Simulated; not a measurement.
## ZnS (F-43m): Cd_Zn, q = −1

How does the lattice of ZnS (F-43m) respond to Cd_Zn at charge −1, and which states lie at the filling edge? The model is a cell of 54 host atoms with 1 Zn taken out and 1 Cd put in.

Calculated with an electronic-structure code; plane-wave PAW DFT, r2SCAN; relaxation and single points of a defect supercell at fixed charge in a uniform background.

### 1. Set-up

The cell holds 54 atoms: 26 Zn, 27 S and 1 Cd. Cell: a = 11.435 Å, b = 11.435 Å, c = 11.435 Å, α = 60.0°, β = 60.0°, γ = 60.0°. It derives from ZnS (space group F-43m). Nearest the centre at fractional (0.667, 0.333, 0.667): Cd47 at 0.00 Å, S22 at 2.33 Å, S40 at 2.33 Å, S24 at 2.33 Å, S28 at 2.33 Å, Zn43 at 3.81 Å, Zn35 at 3.81 Å, Zn11 at 3.81 Å. The cell carries charge −1.

Known beforehand: the electronic dielectric constant, 6.09, and the static one, 9.21, computed on the host (DFPT, PBEsol, on the r2SCAN cell), and a cell off the functional's own equilibrium shifts the ionic part.

The cell's shortest repeat is 11.4 Å.

The run is spin-polarised, with the moment locked to 1 μB.

### 2. Relaxation, r2SCAN

Each atom starts 0.05 Å or so off its site in a random direction: a symmetric start keeps its symmetry, and would miss off-centre moves and Jahn–Teller distortions. Forces are taken at one point at (¼, ¼, ¼). The cell holds 1 electron more than the neutral one, with a uniform background that keeps it neutral on the whole. The electron count is odd, so at least one spin is unpaired; this run locks the moment at 1 μB.

Input file qm1_M1.relax/input.yaml:

```yaml
crystal:
  lattice:
    - [0.0, 8.08548368, 8.08548368]
    - [8.08548368, 0.0, 8.08548368]
    - [8.08548368, 8.08548368, 0.0]
  atoms:
    - { symbol: Zn, position: [0.0, 0.0, 0.0] }
    - { symbol: S, position: [0.25, 0.25, 0.25] }
    - { symbol: Zn, position: [0.0, 0.0, 0.33333333] }
    - { symbol: S, position: [0.25, 0.25, 0.58333333] }
    - { symbol: Zn, position: [0.0, 0.0, 0.66666667] }
    - { symbol: S, position: [0.25, 0.25, 0.91666667] }
    - { symbol: Zn, position: [0.0, 0.33333333, 0.0] }
    - { symbol: S, position: [0.25, 0.58333333, 0.25] }
    - { symbol: Zn, position: [0.0, 0.33333333, 0.33333333] }
    - { symbol: S, position: [0.25, 0.58333333, 0.58333333] }
    - { symbol: Zn, position: [0.0, 0.33333333, 0.66666667] }
    - { symbol: S, position: [0.25, 0.58333333, 0.91666667] }
    - { symbol: Zn, position: [0.0, 0.66666667, 0.0] }
    - { symbol: S, position: [0.25, 0.91666667, 0.25] }
    - { symbol: Zn, position: [0.0, 0.66666667, 0.33333333] }
    - { symbol: S, position: [0.25, 0.91666667, 0.58333333] }
    - { symbol: Zn, position: [0.0, 0.66666667, 0.66666667] }
    - { symbol: S, position: [0.25, 0.91666667, 0.91666667] }
    - { symbol: Zn, position: [0.33333333, 0.0, 0.0] }
    - { symbol: S, position: [0.58333333, 0.25, 0.25] }
    - { symbol: Zn, position: [0.33333333, 0.0, 0.33333333] }
    - { symbol: S, position: [0.58333333, 0.25, 0.58333333] }
    - { symbol: Zn, position: [0.33333333, 0.0, 0.66666667] }
    - { symbol: S, position: [0.58333333, 0.25, 0.91666667] }
    - { symbol: Zn, position: [0.33333333, 0.33333333, 0.0] }
    - { symbol: S, position: [0.58333333, 0.58333333, 0.25] }
    - { symbol: Zn, position: [0.33333333, 0.33333333, 0.33333333] }
    - { symbol: S, position: [0.58333333, 0.58333333, 0.58333333] }
    - { symbol: Zn, position: [0.33333333, 0.33333333, 0.66666667] }
    - { symbol: S, position: [0.58333333, 0.58333333, 0.91666667] }
    - { symbol: Zn, position: [0.33333333, 0.66666667, 0.0] }
    - { symbol: S, position: [0.58333333, 0.91666667, 0.25] }
    - { symbol: Zn, position: [0.33333333, 0.66666667, 0.33333333] }
    - { symbol: S, position: [0.58333333, 0.91666667, 0.58333333] }
    - { symbol: Zn, position: [0.33333333, 0.66666667, 0.66666667] }
    - { symbol: S, position: [0.58333333, 0.91666667, 0.91666667] }
    - { symbol: Zn, position: [0.66666667, 0.0, 0.0] }
    - { symbol: S, position: [0.91666667, 0.25, 0.25] }
    - { symbol: Zn, position: [0.66666667, 0.0, 0.33333333] }
    - { symbol: S, position: [0.91666667, 0.25, 0.58333333] }
    - { symbol: Zn, position: [0.66666667, 0.0, 0.66666667] }
    - { symbol: S, position: [0.91666667, 0.25, 0.91666667] }
    - { symbol: Zn, position: [0.66666667, 0.33333333, 0.0] }
    - { symbol: S, position: [0.91666667, 0.58333333, 0.25] }
    - { symbol: Zn, position: [0.66666667, 0.33333333, 0.33333333] }
    - { symbol: S, position: [0.91666667, 0.58333333, 0.58333333] }
    - { symbol: Cd, position: [0.66666667, 0.33333333, 0.66666667] }
    - { symbol: S, position: [0.91666667, 0.58333333, 0.91666667] }
    - { symbol: Zn, position: [0.66666667, 0.66666667, 0.0] }
    - { symbol: S, position: [0.91666667, 0.91666667, 0.25] }
    - { symbol: Zn, position: [0.66666667, 0.66666667, 0.33333333] }
    - { symbol: S, position: [0.91666667, 0.91666667, 0.58333333] }
    - { symbol: Zn, position: [0.66666667, 0.66666667, 0.66666667] }
    - { symbol: S, position: [0.91666667, 0.91666667, 0.91666667] }
  host:
    repeats: [3, 3, 3]
    atoms:
      - { symbol: Zn, position: [0.0, 0.0, 0.0] }
      - { symbol: S, position: [0.75, 0.75, 0.75] }
total_charge: -1
basis:
  ecutwfc: 500
  xc_grid: 2
hamiltonian:
  xc: r2scan
  pseudopotentials: { kind: paw, paw: { folder: soft_1 } }
kpoints:
  mp_grid: { grid: [1, 1, 1], shift: [0.25, 0.25, 0.25] }
magnetization:
  spin_polarized: true
  initial_magnetization: 1
  spin_locking: { lock_magnetization: hard }
scf:
  occupations: { method: fixed }
  max_iter: 80
output:
  forces: true
  charged_corrections:
    epsilon: 6.09
    static_epsilon: 9.21
    defect_position: [0.666667, 0.333333, 0.666667]
relax:
  f_tol: 0.02
  max_steps: 80
  random_displacement: { amplitude: 0.05, seed: 273 }
checkpoint:
  write: "../qm1_M1.relax.run"
  compress: false
  write_wavefunctions: true
  write_every: 100000
```

Run with:

```bash
$ dft run input.yaml --threads 4 --pin off --max-ram 15073MiB --backend cpu --events-out ev --progress --plain --runs-dir out
```

Numbers of over 12 decimals in the logs are rounded to 6 here.

The log of the run:

```text
[... repeated set-up lines and file paths are left out, and long positions are rounded to six places ...]
Warning: This run holds its total moment fixed (magnetization.spin_locking.lock_magnetization: hard) and mixes its density by anderson or broyden (scf.mixing.algorithm, typed or taken by auto). [...]
Engine: dft, aarch64-unknown-linux-gnu
Pseudopotentials: kind: paw
Pseudopotential: Zn, paw, valence charge 12, recommended cutoff 500 eV (meta_gga), soft_1/Zn.paw
Pseudopotential: S, paw, valence charge 6, recommended cutoff 500 eV (meta_gga), soft_1/S.paw
Pseudopotential: Cd, paw, valence charge 20, recommended cutoff 500 eV (meta_gga), soft_1/Cd.paw
Functional definition: r2SCAN
  parameter k0 = 0.174
  parameter k1 = 0.065
  parameter a1 = 4.9479
  exchange = r2scan_x(k0 = k0, k1 = k1, a1 = a1)
  correlation = r2scan_c
Crystal: 54 atoms, lattice volume = 1057.178 Å³
Basis set: ecut = 500 eV, 26813 PW (Γ), exchange–correlation on 180×180×180 points (8 copies of the dense FFT grid, shifted against one another)
Bands: 302, of which v1, the nominal top of the filled ones, is band 248 counted from 1 (247 counted from 0)
Symmetry: 1 space group operations
k-points: 1
Non-local potential: Zn, projectors of the file, l = 0: 2, l = 1: 2, l = 2: 3, l = 3: 1
Non-local potential: S, projectors of the file, l = 0: 2, l = 1: 2, l = 2: 1
Non-local potential: Cd, projectors of the file, l = 0: 3, l = 1: 2, l = 2: 2, l = 3: 1
PAW form: soft (Blöchl's): semilocal exchange-correlation on the pseudo side does not see the compensation charge
PAW frozen core: Zn, regenerated for the run's functional (the file was generated under x = pbe(κ = 0.804, μ = 0.219515), c = pbe(β = 0.066725))
PAW frozen core: S, regenerated for the run's functional (the file was generated under x = pbe(κ = 0.804, μ = 0.219515), c = pbe(β = 0.066725))
PAW frozen core: Cd, regenerated for the run's functional (the file was generated under x = pbe(κ = 0.804, μ = 0.219515), c = pbe(β = 0.066725))
PAW one-centre angular grid: Zn, 590 points (default); XC on 160 Gauss nodes
PAW one-centre angular grid: S, 302 points (default); XC on 160 Gauss nodes
PAW one-centre angular grid: Cd, 590 points (default); XC on 160 Gauss nodes
Initial density: superposition of atomic densities (chi_scale 0.1, normalization cell, long waves kept (reshape's long-wave potential 0.07 eV rms))
Starting moments: Σ|m| = 1 μB on 54 of 54 sites
Initial wavefunctions: pseudopotential atomic-orbital guess
Functional: x = r2scan, c = r2scan; τ floored in thin density (d = 2e-4 eV/Å³)
iter 1 solved again at ethr=2.53e-3 eV; its pass at ethr=3.10e-3 eV (dr2=1.25e1 eV) is discarded
SCF iter   1: F=—  HF=-119232.756616 eV  |F-HF|=—  |Δ(HF+E_count)|=         —  Δρ=2.35e-2 (↑2.14e-2 ↓2.35e-2)  dr2=1.26e1  dr2_τ=1.15e-1  dr2_m=1.58e-2  M=1.000 μB ∫|m|=1.000 μB  β_m=1.20  ethr=2.53e-3  ⟨swp⟩=1.0  Hψ=2876  notcnv=0  defer=96
preconditioner: auto → Resta (q_TF=auto, 2.404 Å⁻¹)  ε∞=5.5  [insulator: Δε(μ)=0.771 eV  Ē_g=11.868 eV  n_scr=258 (ndim 8)  ℏωp=25.2 eV  f_vac=0.000  ε∞_Penn≈5.5]
spin=Collinear: Resta preconditioning applied to the charge; magnetization (m = ρ↑ − ρ↓) channel mixes plain (no charge-response kernel on spin).
SCF iter   2: F=—  HF=-119232.429197 eV  |F-HF|=—  |Δ(HF+E_count)|=   3.27e-1  Δρ=1.41e-2 (↑1.41e-2 ↓1.40e-2)  dr2=5.61e0  dr2_τ=1.24e-2  dr2_m=1.78e-4  M=1.000 μB ∫|m|=1.027 μB  β_m=1.20  ethr=2.53e-3  ⟨swp⟩=3.0  Hψ=865  notcnv=0  defer=104  κ⁻¹=1.0e0(r=1)
SCF iter   3: F=—  HF=-119232.469259 eV  |F-HF|=—  |Δ(HF+E_count)|=   4.01e-2  Δρ=5.17e-3 (↑5.12e-3 ↓5.17e-3)  dr2=9.43e-1  dr2_τ=2.71e-3  dr2_m=9.54e-4  M=1.000 μB ∫|m|=1.059 μB  β_m=1.20  ethr=1.13e-3  ⟨swp⟩=3.0  Hψ=1091  notcnv=0  defer=104  κ⁻¹=4.6e-2(r=2)
SCF iter   4: F=—  HF=-119232.490152 eV  |F-HF|=—  |Δ(HF+E_count)|=   2.09e-2  Δρ=1.94e-3 (↑1.76e-3 ↓1.94e-3)  dr2=1.07e-1  dr2_τ=7.67e-4  dr2_m=6.71e-4  M=1.000 μB ∫|m|=1.078 μB  β_m=1.20  ethr=1.91e-4  ⟨swp⟩=3.5  Hψ=1001  notcnv=0  defer=105  κ⁻¹=1.1e-2(r=3)
SCF iter   5: F=—  HF=-119232.513237 eV  |F-HF|=—  |Δ(HF+E_count)|=   2.31e-2  Δρ=1.18e-3 (↑1.18e-3 ↓1.13e-3)  dr2=4.16e-2  dr2_τ=2.14e-4  dr2_m=6.51e-5  M=1.000 μB ∫|m|=1.075 μB  β_m=1.20  ethr=2.17e-5  ⟨swp⟩=2.0  Hψ=1102  notcnv=0  defer=105  κ⁻¹=2.7e-3(r=4)
SCF iter   6: F=—  HF=-119232.521778 eV  |F-HF|=—  |Δ(HF+E_count)|=   8.54e-3  Δρ=4.67e-4 (↑4.01e-4 ↓4.67e-4)  dr2=5.36e-3  dr2_τ=3.67e-5  dr2_m=4.29e-5  M=1.000 μB ∫|m|=1.075 μB  β_m=1.20  ethr=8.41e-6  ⟨swp⟩=2.0  Hψ=1008  notcnv=0  defer=105  κ⁻¹=3.1e-4(r=5)
SCF iter   7: F=—  HF=-119232.522864 eV  |F-HF|=—  |Δ(HF+E_count)|=   1.09e-3  Δρ=2.85e-4 (↑2.85e-4 ↓2.52e-4)  dr2=1.93e-3  dr2_τ=1.16e-5  dr2_m=1.41e-5  M=1.000 μB ∫|m|=1.075 μB  β_m=1.20  ethr=1.08e-6  ⟨swp⟩=2.0  Hψ=628  notcnv=0  defer=105  κ⁻¹=1.7e-4(r=6)
SCF iter   8: F=—  HF=-119232.523389 eV  |F-HF|=—  |Δ(HF+E_count)|=   5.25e-4  Δρ=1.02e-4 (↑1.02e-4 ↓9.54e-5)  dr2=2.98e-4  dr2_τ=2.11e-6  dr2_m=8.10e-7  M=1.000 μB ∫|m|=1.074 μB  β_m=1.20  ethr=3.90e-7  ⟨swp⟩=2.0  Hψ=1005  notcnv=0  defer=105  κ⁻¹=9.8e-6(r=7)
SCF iter   9: F=—  HF=-119232.523647 eV  |F-HF|=—  |Δ(HF+E_count)|=   2.58e-4  Δρ=5.95e-5 (↑4.89e-5 ↓5.95e-5)  dr2=7.26e-5  dr2_τ=3.71e-7  dr2_m=6.29e-7  M=1.000 μB ∫|m|=1.074 μB  β_m=1.20  ethr=6.03e-8  ⟨swp⟩=2.0  Hψ=1001  notcnv=0  defer=105  κ⁻¹=3.2e-6(r=8)
SCF iter  10: F=—  HF=-119232.523661 eV  |F-HF|=—  |Δ(HF+E_count)|=   1.43e-5  Δρ=2.97e-5 (↑2.94e-5 ↓2.97e-5)  dr2=2.35e-5  dr2_τ=1.97e-7  dr2_m=5.46e-8  M=1.000 μB ∫|m|=1.074 μB  β_m=1.20  ethr=1.47e-8  ⟨swp⟩=2.0  Hψ=938  notcnv=0  defer=105  κ⁻¹=7.6e-7(r=8)
SCF iter  11: F=-119232.523638 eV  HF=-119232.523646 eV  |F-HF|=7.90e-6  |Δ(HF+E_count)|=   1.48e-5  Δρ=1.49e-5 (↑1.43e-5 ↓1.49e-5)  dr2=6.00e-6  dr2_τ=5.12e-8  dr2_m=3.78e-8  M=1.000 μB ∫|m|=1.074 μB  ethr=2.02e-9  ⟨swp⟩=3.5  Hψ=1767  notcnv=0
SCF 1 converged in 11 iterations: F = -119232.523638 eV  dr2 = 6.00e-6
  greatest PAW one-centre occupation: 1.002 electrons in one spin orbital (limit 2), on the Cd atom at site 46 (counted from 0), in its partial waves of l = 0
relax step   1: F+E_penalty+E_count = -119232.52363838 eV  Δ(F+E_penalty+E_count) = +0.000e0 eV  max|allowed force component| = 1.988e0 eV/Å  Δτ_max = 0.0000 Å  (11 SCF iters, dr2 threshold 1.00e-5 eV, accepted)
[... the SCF cycles and remarks between the steps are left out from here to the last step ...]
relax step   2: F+E_penalty+E_count = -119233.50877997 eV  Δ(F+E_penalty+E_count) = -9.851e-1 eV  max|allowed force component| = 4.803e-1 eV/Å  Δτ_max = 0.1611 Å  (7 SCF iters, dr2 threshold 1.00e-4 eV, accepted)
[...]
SCF iter   4: F=—  HF=-119233.685730 eV  |F-HF|=—  |Δ(HF+E_count)|=   9.85e-5  Δρ=2.35e-5 (↑2.30e-5 ↓2.35e-5)  dr2=3.12e-5  dr2_τ=8.01e-8  dr2_m=8.94e-8  M=1.000 μB ∫|m|=1.074 μB  β_m=1.20  ethr=6.45e-8  ⟨swp⟩=2.0  Hψ=1001  notcnv=0  defer=98  κ⁻¹=3.4e-4(r=3)
SCF iter   5: F=—  HF=-119233.686457 eV  |F-HF|=—  |Δ(HF+E_count)|=   7.27e-4  Δρ=1.44e-5 (↑1.44e-5 ↓1.39e-5)  dr2=1.32e-5  dr2_τ=2.85e-8  dr2_m=5.57e-8  M=1.000 μB ∫|m|=1.074 μB  β_m=1.20  ethr=6.31e-9  ⟨swp⟩=2.0  Hψ=728  notcnv=0  defer=98  κ⁻¹=3.0e-4(r=4)
SCF iter   6: F=—  HF=-119233.686458 eV  |F-HF|=—  |Δ(HF+E_count)|=   1.02e-6  Δρ=5.38e-6 (↑5.09e-6 ↓5.38e-6)  dr2=1.01e-6  dr2_τ=6.83e-9  dr2_m=1.65e-8  M=1.000 μB ∫|m|=1.074 μB  β_m=1.20  ethr=2.66e-9  ⟨swp⟩=2.0  Hψ=999  notcnv=0  defer=98  κ⁻¹=5.5e-5(r=5)
SCF iter   7: F=—  HF=-119233.686458 eV  |F-HF|=—  |Δ(HF+E_count)|=   1.18e-7  Δρ=3.95e-6 (↑3.95e-6 ↓3.83e-6)  dr2=5.02e-7  dr2_τ=2.22e-9  dr2_m=2.31e-9  M=1.000 μB ∫|m|=1.074 μB  β_m=1.20  ethr=2.04e-10  ⟨swp⟩=2.0  Hψ=890  notcnv=0  defer=98  κ⁻¹=1.7e-5(r=6)
SCF iter   8: F=—  HF=-119233.686458 eV  |F-HF|=—  |Δ(HF+E_count)|=   2.08e-7  Δρ=1.07e-6 (↑1.07e-6 ↓9.92e-7)  dr2=4.56e-8  dr2_τ=3.27e-10  dr2_m=5.54e-10  M=1.000 μB ∫|m|=1.074 μB  β_m=1.20  ethr=2.02e-11  ⟨swp⟩=2.5  Hψ=2168  notcnv=0  κ⁻¹=2.2e-6(r=7)
SCF iter   9: F=-119233.686458 eV  HF=-119233.686458 eV  |F-HF|=5.82e-9  |Δ(HF+E_count)|=   1.81e-8  Δρ=7.41e-7 (↑7.20e-7 ↓7.41e-7)  dr2=2.35e-8  dr2_τ=8.02e-11  dr2_m=4.37e-11  M=1.000 μB ∫|m|=1.074 μB  ethr=9.21e-12  ⟨swp⟩=3.0  Hψ=1540  notcnv=0
SCF 5 converged in 9 iterations: F = -119233.686458 eV  dr2 = 2.35e-8
relax step   5: F+E_penalty+E_count = -119233.68645838 eV  Δ(F+E_penalty+E_count) = -1.630e-3 eV  max|allowed force component| = 1.406e-2 eV/Å  Δτ_max = 0.0121 Å  (9 SCF iters, accepted)
NSCF: frozen V_eff on 1 k-points
the band table was solved once a step of the walk had ended and its energy, with any forces and stress, was formed, with the checks that follow a solve (2644 applications of the Hamiltonian). They found nothing against the state; [...]
iter 1 solved again at ethr=4.75e-12 eV; its pass at ethr=3.10e-3 eV (dr2=2.35e-8 eV) is discarded
SCF iter   1: F=—  HF=-119233.686458 eV  |F-HF|=—  |Δ(HF+E_count)|=         —  Δρ=7.41e-7 (↑7.21e-7 ↓7.41e-7)  dr2=2.35e-8  dr2_τ=8.02e-11  dr2_m=4.38e-11  M=1.000 μB ∫|m|=1.074 μB  β_m=1.20  ethr=4.75e-12  ⟨swp⟩=2.5  Hψ=2172  notcnv=0
SCF iter   2: F=-119233.686458 eV  HF=-119233.686458 eV  |F-HF|=5.12e-9  |Δ(HF+E_count)|=   2.37e-9  Δρ=5.74e-7 (↑5.74e-7 ↓5.68e-7)  dr2=1.52e-8  dr2_τ=4.65e-11  dr2_m=3.86e-12  M=1.000 μB ∫|m|=1.074 μB  ethr=4.75e-12  ⟨swp⟩=2.0  Hψ=1107  notcnv=0
SCF 6 converged in 2 iterations: F = -119233.686458 eV  dr2 = 1.52e-8
NSCF: frozen V_eff on 1 k-points
the band table was solved once a step of the walk had ended and its energy, with any forces and stress, was formed, with the checks that follow a solve (1840 applications of the Hamiltonian). They found nothing against the state; [...]
SCF converged after 2 iterations
Stability not checked: this state was not tested for a lower state beside it, because the mixer in use, unlike msr1, does not test its closes by its own steps (another_mixer; see scf.mixing.algorithm and scf.lower_state_search)
Magnetization: 1.0000 μB (248.0000 up, 247.0000 down)
Absolute magnetization: 1.0869 μB (∫|ρ↑−ρ↓|, with the PAW one-centre terms)
Spin contamination: 0.0003 ħ² per cell (⟨S²⟩ above its minimum at these occupations)
Per-site moments (μB) at R_I (Å): [(0.00701419, 0.959762), (0.011170, 0.955974), (0.00713134, 0.959779), [... 51 left out ...]
Free energy (F): -119233.686458 eV
Harris-Foulkes:  -119233.686458 eV  (|F-HF|=5.12e-9)
Internal energy: -119233.686458 eV  (E = F + TS)
E sigma→0 (E₀):  -119233.686458 eV
Fermi energy:    8.851636 (↑ 8.851636, ↓ 5.746247) eV
--- Per-component energies (eV) ---
  E_band       = -514.036925
  E_kinetic    = 7126.079228
  E_local      = -63032.454161  (includes V_loc(G=0)·N_el)
  E_nonlocal   = 22542.562458
  E_hartree    = 24415.557085
  E_xc         = -4250.222455
  E_vxc        = -3979.339043  (∫ρ·V_xc dr)
  E_paw        = -70608.410489  (= ΣΔE_a)
  E_vpaw       = -12199.463161  (= ΣTr[D̂ρ^β])
  E_aug_tail   = 0.001812  (compensation charges beyond the density's cutoff)
  E_vtau       = 197.461488  (kinetic-family band-sum trace: ∫τ·v_τ [+ j·A + Jᵃ·Aᵃ] dr)
  E_ewald      = -35418.523431
  E_core_change = -8.276505  (= ΣΔE_core)
  E_smearing   = -0.000000  (= −TS)
  E_closure    = -0.000000  (closes the sum)
  E_deformation_potential = -12.074007  (in the stress; not in F)
  Σ components = -119233.686458   (vs F -119233.686458, Δ=0.00e0)
--- Forces (eV/Å), atoms counted from 1 ---
  atom   1  Zn     0.00014005     0.00453851     0.00111683
  atom   2  S      0.01172194     0.00833972    -0.00166421
  [... 8 atoms left out ...]
  atom  11  Zn     0.00006004     0.00447136     0.00574360
  [... 10 atoms left out ...]
  atom  22  S      0.01050250     0.00209771     0.00674123
  [... 1 atom left out ...]
  atom  24  S     -0.00355212    -0.00576628     0.00071531
  atom  25  Zn    -0.00891179    -0.00062998     0.00403993
  [... 2 atoms left out ...]
  atom  28  S     -0.00333407     0.00675450    -0.00999266
  [... 6 atoms left out ...]
  atom  35  Zn     0.00022386     0.00471034     0.00131935
  [... 4 atoms left out ...]
  atom  40  S      0.00157483    -0.00368631    -0.00308164
  [... 2 atoms left out ...]
  atom  43  Zn    -0.00035080     0.00595172     0.00300101
  [... 3 atoms left out ...]
  atom  47  Cd    -0.00064883    -0.00392347     0.00076852
  [... 5 atoms left out ...]
  atom  53  Zn     0.00193714     0.00278593    -0.00083981
  [... 1 atom left out ...]
  max |Σ_I F_I| component: 1.09e-3 eV/Å
--- Charged-cell corrections in eV (Makov–Payne, q = -1.000 e, ε = 9.210) ---
  F (periodic)     = -119233.686458  (uncorrected; the corrections below are reported, never added to it)
  E_corr1          = +0.221642  (monopole, q²α_M/2εL)
  F Makov-Payne    = -119233.464816  (F + E_corr1; no measured alignment; for a localised charge, not one spread in a band: unchecked)
  no potential alignment in this run, which stands beside a crystal: run the host's input off dft write-host-input, and read the two finished runs by dft place-levels (neither reads a slab, a wire or a sheet, whose cell leaves a vacuum)
--- Band table (eV) ---
  k-point 0 ↑: bands = ["-98.3945", "-58.5477", "-58.5467", "-58.5465", [... 294 left out ...] "13.0247", "13.0252", "13.0694", "13.1476"]
  k-point 0 ↓: bands = ["-98.3947", "-58.5478", "-58.5466", "-58.5464", [... 294 left out ...] "13.0578", "13.0583", "13.1045", "13.1765"]
--- Relaxed structure (5 steps of the walk, 5 accepted, 0 SCFs on fresh bases) ---
  F+E_penalty+E_count = -119233.68645838 eV   max|allowed force component| = 1.406e-2 eV/Å
  atoms:
    - { symbol: Zn, position: [0.000201, -2.0451840275792995e-5, -0.000649] }
    - { symbol: S, position: [0.250750, 0.249814, 0.249893] }
    [... 8 atoms left out ...]
    - { symbol: Zn, position: [0.002028, 0.333703, 0.666706] }
    [... 10 atoms left out ...]
    - { symbol: S, position: [0.577429, 0.243649, 0.576737] }
    [... 1 atom left out ...]
    - { symbol: S, position: [0.578636, 0.244870, 0.932554] }
    - { symbol: Zn, position: [0.330797, 0.333550, 0.001684] }
    [... 2 atoms left out ...]
    - { symbol: S, position: [0.578675, 0.599488, 0.577905] }
    [... 6 atoms left out ...]
    - { symbol: Zn, position: [0.330876, 0.668633, 0.666474] }
    [... 4 atoms left out ...]
    - { symbol: S, position: [0.933165, 0.244915, 0.577879] }
    [... 2 atoms left out ...]
    - { symbol: Zn, position: [0.667413, 0.333839, 0.001315] }
    [... 3 atoms left out ...]
    - { symbol: Cd, position: [0.665942, 0.332223, 0.665383] }
    [... 5 atoms left out ...]
    - { symbol: Zn, position: [0.667522, 0.668432, 0.666668] }
    [... 1 atom left out ...]
```

Run time: 5 min. Hardware: 4 threads of Arm Neoverse V2, shared host; peak memory 5 GiB.

The steps of the relaxation:

```
step  energy less that of the first step (eV)  largest force component (eV/Å)
   1                                   0.0000                          1.9876
   2                                  -0.9851                          0.4803
   3                                  -1.1599                          0.0426
   4                                  -1.1612                          0.0461
   5                                  -1.1628                          0.0141
```

The atoms that moved most (Å, from the sites as typed, ahead of the random displacement, the mean shift of all atoms taken out):

| atom | dx | dy | dz | length |
| --- | --- | --- | --- | --- |
| S22 | -0.101 | -0.101 | -0.102 | 0.175 |
| S24 | 0.091 | 0.091 | -0.082 | 0.152 |
| S28 | 0.090 | -0.081 | 0.090 | 0.152 |
| S40 | -0.081 | 0.090 | 0.090 | 0.151 |
| Zn29 | 0.007 | -0.027 | -0.027 | 0.039 |
| Zn41 | -0.027 | 0.007 | -0.026 | 0.038 |
| Zn45 | -0.026 | -0.026 | 0.006 | 0.038 |
| Zn37 | -0.006 | 0.019 | -0.022 | 0.029 |

The largest force component ends at 0.0141 eV/Å, within the tolerance of 0.02 eV/Å. The energy fell by 1.16 eV, counted from the randomly displaced start.

Neighbours of Cd47 at the end:

```csv
atom,distance (Å)
S22,2.481
S24,2.495
S40,2.495
S28,2.496
Zn41,3.826
Zn29,3.827
Zn45,3.827
Zn25,3.839
Zn35,3.839
Zn37,3.839
Zn51,3.840
Zn5,3.840
Zn9,3.841
Zn43,3.859
Zn11,3.859
Zn53,3.861
```

(Part 1 of 2 ends here.)

[Logs are printed without paths, hosts, clocks, repeated set-up lines and the standing remarks that a program may print on its own settings, such as how far it seeks lower states.]

[Hosts, paths, dates, database ids (printed as entryN), source tags and the programs' standing remarks are cut or masked in the printed files.]

[A defect's name tells the site on which it was built; relaxed atoms can leave that site.]

[For some hosts the program warned that the k-mesh of the response run may be too coarse for force constants and the static dielectric constant; such warnings are not shown here.]
